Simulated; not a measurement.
## Magnetic state of MnS from several starts

Wanted: the moments of MnS and the energy of each order that was tried.

Program: an electronic-structure code. Level of theory: PBE with U = 4 eV on Mn d; plane-wave spin-polarised DFT, collinear, PAW, self-consistent single point; PAW set soft_1. Results are calculated unless marked as measured.

The database entry behind the starting cell differs from later determinations by our own check (an axis about 0.2 % short against later determinations), so it need not match the best structure at ambient conditions.

### 1. Set-up

It takes space group Fm-3m (No. 225, cubic). Conventional cell: a = 5.209 Å, b = 5.209 Å, c = 5.209 Å, α = 90.00°, β = 90.00°, γ = 90.00°. Nearest to Mn lie 6 S at 2.60 Å. Nearest to S lie 6 Mn at 2.60 Å. Farther neighbours and most contacts between anions are not listed.

### 2. Start 1: ferro +

The density is converged from the given moments; the state reached depends on that start.

All moments start parallel, the simplest order.

Input file input.yaml:

```yaml
crystal:
  lattice:
    - [0.0, 2.6045, 2.6045]
    - [2.6045, 0.0, 2.6045]
    - [2.6045, 2.6045, 0.0]
  atoms:
    - { symbol: Mn, position: [0.0, 0.0, 0.0], spin: 4.5 }
    - { symbol: S, position: [0.5, 0.5, 0.5] }
magnetization:
  spin_polarized: true
kpoints:
  mp_grid: { grid: [8, 8, 8] }
hamiltonian:
  xc: pbe
  hubbard:
    sites: [{ species: Mn, l: d, u_eff: 4.0 }]
    projectors: ortho-atomic
  pseudopotentials: { kind: paw, paw: { folder: soft_1 } }
scf:
  occupations: { method: fermi_dirac, width: 0.05 }
checkpoint:
  write: ground.run
  compress: false
  write_wavefunctions: false
  write_every: 100000
```

Launch:

```
$ dft run input.yaml --threads 4 --pin off --max-ram 8192MiB --backend cpu --events-out ev --progress --plain --runs-dir out
```

Numbers of over 12 decimals in the logs are rounded to 6 here.

What it wrote:

```text
Engine: dft, aarch64-unknown-linux-gnu
Pseudopotentials: kind: paw
Pseudopotential: Mn, paw, valence charge 15, recommended cutoff 420 eV (normal), soft_1/Mn.paw
Pseudopotential: S, paw, valence charge 6, recommended cutoff 420 eV (normal), soft_1/S.paw
Functional definition: PBE
  parameter kappa = 0.804
  parameter beta = 0.066725
  exchange = pbe_x(kappa = kappa, mu = beta*pi^2/3)
  correlation = pbe_c(beta = beta)
Crystal: 2 atoms, lattice volume = 35.335 Å³
Basis set: ecut = 420 eV, 701 PW (Γ)
Bands: 17, of which v1, the nominal top of the filled ones, is band 11 counted from 1 (10 counted from 0)
Symmetry: 48 space group operations
Space group: Fm-3m (ITA 225), of the structure as read, at distance tolerance 3.3e-5 Å
Magnetic group: BNS 225.116 (UNI 1618), of the structure as read, at distance tolerance 3.3e-5 Å
k-points: 29 of 512
Non-local potential: Mn, projectors of the file, l = 0: 3, l = 1: 2, l = 2: 3, l = 3: 1
Non-local potential: S, projectors of the file, l = 0: 2, l = 1: 2, l = 2: 1
PAW form: soft (Blöchl's): semilocal exchange-correlation on the pseudo side does not see the compensation charge
PAW one-centre angular grid: Mn, 590 points (default); XC on 64 Gauss nodes
PAW one-centre angular grid: S, 110 points (default); XC on 64 Gauss nodes
Initial density: superposition of atomic densities (chi_scale 0.1, normalization cell, long waves kept (reshape's long-wave potential 0.00 eV rms))
Starting moments: Σ|m| = 4.5 μB on 1 of 2 sites
Initial wavefunctions: pseudopotential atomic-orbital guess
Functional: x = pbe(κ = 0.804, μ = 0.219515), c = pbe(β = 0.066725)
SCF iter   1: F=—  HF=-4801.032087 eV  |F-HF|=—  |Δ(HF+E_count)|=         —  Δρ=6.14e-2 (↑6.14e-2 ↓2.96e-2)  dr2=1.78e0  dr2_m=2.12e-1  M=4.988 μB ∫|m|=4.988 μB  β_m=1.00  ethr=3.10e-3  ⟨swp⟩=5.8  Hψ=5339  notcnv=0
preconditioner: auto → Kerker (q_TF=auto, 2.502 Å⁻¹)  [metal: Δε(μ)=0.104 eV  Ē_g=10.683 eV  σ=0.050 eV  W_gap=0.46  n_scr=14 (ndim 8)  ℏωp=22.5 eV  f_vac=0.000  D(μ)=0.18/eV (n_scr^D=0)]
spin=Collinear: Kerker preconditioning applied to the charge; magnetization (m = ρ↑ − ρ↓) channel mixes plain (no charge-response kernel on spin).
SCF iter   2: F=—  HF=-4800.975718 eV  |F-HF|=—  |Δ(HF+E_count)|=   5.64e-2  Δρ=2.59e-2 (↑2.59e-2 ↓1.48e-2)  dr2=4.52e-1  dr2_m=1.72e-2  M=5.000 μB ∫|m|=5.000 μB  β_m=1.00  ethr=3.10e-3  ⟨swp⟩=2.3  Hψ=2053  notcnv=0  defer=56
preconditioner: auto → none  [insulator: Δε(μ)=0.583 eV  Ē_g=10.837 eV  σ=0.050 eV  W_gap=0.99  n_scr=14 (ndim 8)  ℏωp=22.5 eV  f_vac=0.000  D(μ)=0.00/eV (n_scr^D=0)  ε∞_Penn≈5.3]
SCF iter   3: F=—  HF=-4800.979091 eV  |F-HF|=—  |Δ(HF+E_count)|=   3.37e-3  Δρ=6.90e-3 (↑6.90e-3 ↓5.69e-3)  dr2=4.27e-2  dr2_m=1.59e-3  M=5.000 μB ∫|m|=5.000 μB  β_m=1.00  ethr=2.15e-3  ⟨swp⟩=2.4  Hψ=1557  notcnv=0  defer=56
SCF iter   4: F=—  HF=-4801.023617 eV  |F-HF|=—  |Δ(HF+E_count)|=   4.45e-2  Δρ=3.75e-3 (↑3.75e-3 ↓2.09e-3)  dr2=3.96e-3  dr2_m=5.36e-4  M=5.000 μB ∫|m|=5.000 μB  β_m=1.00  ethr=2.03e-4  ⟨swp⟩=2.3  Hψ=1943  notcnv=0  defer=56
SCF iter   5: F=—  HF=-4801.054386 eV  |F-HF|=—  |Δ(HF+E_count)|=   3.08e-2  Δρ=6.84e-4 (↑4.90e-4 ↓6.84e-4)  dr2=8.86e-5  dr2_m=7.95e-5  M=5.000 μB ∫|m|=5.000 μB  β_m=0.30  ethr=1.89e-5  ⟨swp⟩=2.0  Hψ=1823  notcnv=0  defer=56
Mixer restart at iter 5: flushing history
spin-set hold released at iteration 5 (site moments contracting): the magnetisation degrees of freedom join the quasi-Newton model from the next iteration; the mixer history was flushed
SCF iter   6: F=—  HF=-4801.066585 eV  |F-HF|=—  |Δ(HF+E_count)|=   1.22e-2  Δρ=5.61e-4 (↑4.18e-4 ↓5.61e-4)  dr2=1.38e-4  dr2_m=3.35e-5  M=5.000 μB ∫|m|=5.000 μB  β_m=0.65  ethr=4.22e-7  ⟨swp⟩=2.0  Hψ=1546  notcnv=0  defer=56
SCF iter   7: F=—  HF=-4801.078735 eV  |F-HF|=—  |Δ(HF+E_count)|=   1.21e-2  Δρ=6.96e-4 (↑6.96e-4 ↓4.10e-4)  dr2=3.55e-4  dr2_m=1.02e-5  M=5.000 μB ∫|m|=5.000 μB  β_m=0.51  ethr=4.22e-7  ⟨swp⟩=2.1  Hψ=1738  notcnv=0  defer=56
SCF iter   8: F=—  HF=-4801.078605 eV  |F-HF|=—  |Δ(HF+E_count)|=   1.30e-4  Δρ=1.27e-4 (↑1.27e-4 ↓9.03e-5)  dr2=1.90e-6  dr2_m=3.36e-6  M=5.000 μB ∫|m|=5.000 μB  β_m=0.57  ethr=4.22e-7  ⟨swp⟩=2.0  Hψ=1659  notcnv=0  defer=56
SCF iter   9: F=—  HF=-4801.078606 eV  |F-HF|=—  |Δ(HF+E_count)|=   1.15e-6  Δρ=5.49e-5 (↑5.49e-5 ↓4.25e-5)  dr2=1.71e-7  dr2_m=7.20e-7  M=5.000 μB ∫|m|=5.000 μB  β_m=0.79  ethr=9.03e-9  ⟨swp⟩=2.2  Hψ=1330  notcnv=0  defer=56
SCF iter  10: F=-4801.078607 eV  HF=-4801.078607 eV  |F-HF|=6.66e-9  |Δ(HF+E_count)|=   4.71e-7  Δρ=6.13e-6 (↑1.76e-6 ↓6.13e-6)  dr2=1.62e-8  dr2_m=4.39e-9  M=5.000 μB ∫|m|=5.000 μB  ethr=4.76e-10  ⟨swp⟩=3.0  Hψ=2216  notcnv=0
SCF 1 converged in 10 iterations: F = -4801.078607 eV  dr2 = 1.62e-8
  greatest PAW one-centre occupation: 1.000 electrons in one spin orbital (limit 2), on the Mn atom at site 0 (counted from 0), in its partial waves of l = 1
SCF converged after 10 iterations
Magnetization: 5.0000 μB (13.0000 up, 8.0000 down)
Absolute magnetization: 5.0000 μB (∫|ρ↑−ρ↓|, with the PAW one-centre terms)
Spin contamination: 0.0111 ħ² per cell (⟨S²⟩ above its minimum at these occupations)
Per-site moments (μB) at R_I (Å): [(4.501898, 1.074356), (0.114293, 1.074356)]
Free energy (F): -4801.078607 eV
Harris-Foulkes:  -4801.078607 eV  (|F-HF|=6.66e-9)
Internal energy: -4801.078605 eV  (E = F + TS)
E sigma→0 (E₀):  -4801.078606 eV
Entropy (-TS):   -0.000002 eV (-0.001 meV/atom)
Fermi energy:    10.606520 eV
--- Per-component energies (eV) ---
  E_band       = -310.877702
  E_kinetic    = 418.422584
  E_local      = -2683.765019  (includes V_loc(G=0)·N_el)
  E_nonlocal   = 501.881186
  E_hartree    = 1023.825795
  E_xc         = -195.897896
  E_vxc        = -219.285712  (∫ρ·V_xc dr)
  E_hubbard    = 0.562831  (on-site DFT+U / exact-exchange correction)
  E_vhub       = -9.395737  (the Hubbard potential's part of the band-sum identity)
  E_paw        = -1940.994012  (= ΣΔE_a)
  E_vpaw       = -366.388980  (= ΣTr[D̂ρ^β])
  E_aug_tail   = 0.000102  (compensation charges beyond the density's cutoff)
  E_ewald      = -1925.114175
  E_smearing   = -0.000002  (= −TS)
  E_closure    = -0.000000  (closes the sum)
  Σ components = -4801.078607   (vs F -4801.078607, Δ=0.00e0)
Occupation matrices written to <dir>
```

Run time: 0.89 s. Hardware: 4 threads of Arm Neoverse V1, shared host; peak memory 0.38 GiB.

Reading the cycles: dr2 is the Hartree energy of the density residual (eV), the measure of convergence; HF is the Harris–Foulkes estimate of the energy, which meets the free energy F at convergence.

Site moment by atom:

```
atom  site moment (μB)
 Mn1              4.50
  S2              0.11
```

The run ends ferromagnetic, with moments up to 4.50 μB.

### 3. Run 2 (antiferro q=(0,1/2,1/2) +−)

Wavevectors q are in fractions of the reciprocal vectors of the first cell as typed.

Opposed moments come next; the k mesh has the same density, so that energies compare.

To compare like with like, the orbital state of the lowest run so far is carried over.

The cell is doubled to 4 atoms to hold this order.

Input file input.yaml:

```yaml
crystal:
  lattice:
    - [0.0, 2.6045, 2.6045]
    - [5.209, 0.0, 5.209]
    - [5.209, 2.6045, 2.6045]
  atoms:
    - { symbol: Mn, position: [0.0, 0.0, 0.0], spin: 4.5 }
    - { symbol: Mn, position: [0.0, 0.5, 0.0], spin: -4.5 }
    - { symbol: S, position: [0.5, 0.0, 0.5] }
    - { symbol: S, position: [0.5, 0.5, 0.5] }
magnetization:
  spin_polarized: true
kpoints:
  mp_grid: { grid: [8, 4, 8] }
hamiltonian:
  xc: pbe
  hubbard:
    occupation_matrices:
      a0_more:
        matrix:
          - [0.9919, 0.0, 0.0, 0.0, 0.0]
          - [0.0, 0.9979, 0.0, 0.0, 0.0]
          - [0.0, 0.0, 0.9979, 0.0, 0.0]
          - [0.0, 0.0, 0.0, 0.9919, 0.0]
          - [0.0, 0.0, 0.0, 0.0, 0.9979]
      a0_less:
        matrix:
          - [0.1053, 0.0, 0.0, 0.0, 0.0]
          - [0.0, 0.0242, 0.0, 0.0, 0.0]
          - [0.0, 0.0, 0.0242, 0.0, 0.0]
          - [0.0, 0.0, 0.0, 0.1053, 0.0]
          - [0.0, 0.0, 0.0, 0.0, 0.0242]
    sites:
      - { site: 0, l: d, u_eff: 4.0, starting_ns: [{ spin: up, occupation_matrix: a0_more }, { spin: down, occupation_matrix: a0_less }] }
      - { site: 1, l: d, u_eff: 4.0, starting_ns: [{ spin: up, occupation_matrix: a0_less }, { spin: down, occupation_matrix: a0_more }] }
    projectors: ortho-atomic
  pseudopotentials: { kind: paw, paw: { folder: soft_1 } }
scf:
  occupations: { method: fermi_dirac, width: 0.05 }
  lower_state_search: "off"
checkpoint:
  write: ground.run
  compress: false
  write_wavefunctions: false
  write_every: 100000
```

What it wrote:

```text
[...]
Crystal: 4 atoms, lattice volume = 70.670 Å³
Basis set: ecut = 420 eV, 1393 PW (Γ)
Bands: 31, of which v1, the nominal top of the filled ones, is band 21 counted from 1 (20 counted from 0)
Symmetry: 16 space group operations
[...]
k-points: 39 of 256
[...]
Starting moments: Σ|m| = 9 μB on 2 of 4 sites
Starting magnetic order: antiferromagnet; a translation exchanges its spin sublattices: spin-degenerate at every k-point
[...]
SCF iter   1: F=—  HF=-9602.250479 eV  |F-HF|=—  |Δ(HF+E_count)|=         —  Δρ=4.84e-2 (↑4.84e-2 ↓4.84e-2)  dr2=3.89e0  dr2_m=3.55e-1  M=0.000 μB ∫|m|=9.474 μB  β_m=1.00  ethr=3.10e-3  ⟨swp⟩=5.8  Hψ=5213  notcnv=0
[...]
spin=Collinear: Resta preconditioning applied to the charge; magnetization (m = ρ↑ − ρ↓) channel mixes plain (no charge-response kernel on spin).
SCF iter   2: F=—  HF=-9601.989848 eV  |F-HF|=—  |Δ(HF+E_count)|=   2.61e-1  Δρ=1.93e-2 (↑1.93e-2 ↓1.93e-2)  dr2=6.93e-1  dr2_m=4.50e-2  M=0.000 μB ∫|m|=9.620 μB  β_m=1.00  ethr=3.10e-3  ⟨swp⟩=2.8  Hψ=2637  notcnv=0  defer=83
[...]
SCF iter  11: F=-9602.200201 eV  HF=-9602.200201 eV  |F-HF|=3.57e-8  |Δ(HF+E_count)|=   2.95e-7  Δρ=5.88e-6 (↑5.88e-6 ↓5.88e-6)  dr2=6.24e-8  dr2_m=1.95e-9  M=0.000 μB ∫|m|=9.709 μB  ethr=2.38e-10  ⟨swp⟩=3.0  Hψ=2533  notcnv=0
SCF 1 converged in 11 iterations: F = -9602.200201 eV  dr2 = 6.24e-8
[...]
SCF converged after 11 iterations
Magnetization: 0.0000 μB (21.0000 up, 21.0000 down)
Absolute magnetization: 9.7095 μB (∫|ρ↑−ρ↓|, with the PAW one-centre terms)
[...]
Per-site moments (μB) at R_I (Å): [(4.478601, 1.074356), (-4.478601, 1.074356), (-0.036167, 1.074356), (0.036167, 1.074356)]
Free energy (F): -9602.200201 eV
[...]
Internal energy: -9602.200198 eV  (E = F + TS)
E sigma→0 (E₀):  -9602.200199 eV
Entropy (-TS):   -0.000003 eV (-0.001 meV/atom)
Fermi energy:    10.583139 eV
[...]
--- Specified on-site occupations, and those of the state reported ---
  electrons in the specified blocks: 10.5214 specified, 10.5338 found
  site 1 (l=d) ↑: largest change of an orbital's occupation 0.0034; electrons 0.2832 specified, 0.2927 found; spectral distance 0.0049
  site 0 (l=d) ↓: largest change of an orbital's occupation 0.0034; electrons 0.2832 specified, 0.2927 found; spectral distance 0.0049
[...]
Occupation matrices written to <dir>
```

Wall time 1.8 s (4 threads); peak memory 0.53 GiB.

Site moment by atom:

```
atom  site moment (μB)
 Mn1              4.48
 Mn2             -4.48
  S3             -0.04
  S4              0.04
```

The run ends antiferromagnetic, with moments up to 4.48 μB, 10.7 meV an atom below the first run in free energy.

### 4. Run 3 (antiferro q=(0,0,1/2) +−)

The density is converged from the given moments; the state reached depends on that start.

To compare like with like, the orbital state of the lowest run so far is carried over.

The cell is doubled to 4 atoms to hold this order.

This run holds the same structure in another cell (b 7.367 → 3.683 Å, c 6.380 → 7.367 Å, α 30.0 → 60.0°, β 54.7 → 60.0°).

Input file input.yaml:

```yaml
crystal:
  lattice:
    - [0.0, 2.6045, 2.6045]
    - [2.6045, 0.0, 2.6045]
    - [5.209, 5.209, 0.0]
  atoms:
    - { symbol: Mn, position: [0.0, 0.0, 0.0], spin: 4.5 }
    - { symbol: Mn, position: [0.0, 0.0, 0.5], spin: -4.5 }
    - { symbol: S, position: [0.5, 0.5, 0.25] }
    - { symbol: S, position: [0.5, 0.5, 0.75] }
magnetization:
  spin_polarized: true
kpoints:
  mp_grid: { grid: [8, 8, 4] }
hamiltonian:
  xc: pbe
  hubbard:
    occupation_matrices:
      a0_more:
        matrix:
          - [0.9914, 0.0, 0.0, 0.0, 0.0]
          - [0.0, 0.9968, 0.0, 0.0, 0.0]
          - [0.0, 0.0, 0.9978, 0.0, 0.0]
          - [0.0, 0.0, 0.0, 0.9913, 0.0]
          - [0.0, 0.0, 0.0, 0.0, 0.9968]
      a0_less:
        matrix:
          - [0.108, 0.0, 0.0, 0.0012, 0.0]
          - [0.0, 0.0267, 0.0, 0.0, 0.0]
          - [0.0, 0.0, 0.0248, 0.0, 0.0]
          - [0.0012, 0.0, 0.0, 0.1066, 0.0]
          - [0.0, 0.0, 0.0, 0.0, 0.0267]
    sites:
      - { site: 0, l: d, u_eff: 4.0, starting_ns: [{ spin: up, occupation_matrix: a0_more }, { spin: down, occupation_matrix: a0_less }] }
      - { site: 1, l: d, u_eff: 4.0, starting_ns: [{ spin: up, occupation_matrix: a0_less }, { spin: down, occupation_matrix: a0_more }] }
    projectors: ortho-atomic
  pseudopotentials: { kind: paw, paw: { folder: soft_1 } }
scf:
  occupations: { method: fermi_dirac, width: 0.05 }
  lower_state_search: "off"
checkpoint:
  write: ground.run
  compress: false
  write_wavefunctions: false
  write_every: 100000
```

What it wrote:

```text
[...]
Free energy (F): -9602.276244 eV
[...]
Internal energy: -9602.276244 eV  (E = F + TS)
E sigma→0 (E₀):  -9602.276244 eV
Fermi energy:    10.589246 eV
[...]
--- Specified on-site occupations, and those of the state reported ---
  electrons in the specified blocks: 10.5338 specified, 10.5934 found
[...]
Occupation matrices written to <dir>
[key lines of the parts left out:]
SCF converged after 11 iterations
Magnetization: 0.0000 μB (21.0000 up, 21.0000 down)
```

Elapsed: 5.1 s, on 4 threads; peak memory 0.76 GiB.

Site moment by atom:

```
atom  site moment (μB)
 Mn1              4.42
 Mn2             -4.42
  S3              0.00
  S4              0.00
```

The run ends antiferromagnetic, with moments up to 4.42 μB, 29.8 meV an atom below the first run in free energy.

[end of part 1 of 2]

[Logs and program files are shortened in this print: banners, set-up blocks, solver, clock and traceback lines can be left out without a mark of their own.]

[Logs are printed without paths, hosts, clocks, repeated set-up lines and the standing remarks that a program may print on its own settings, such as how far it seeks lower states.]

[Hosts, paths, dates, database ids (printed as entryN), source tags and the programs' standing remarks are cut or masked in the printed files.]

[Where a cell is said to come from a database of computed structures, the database is the Materials Project.]
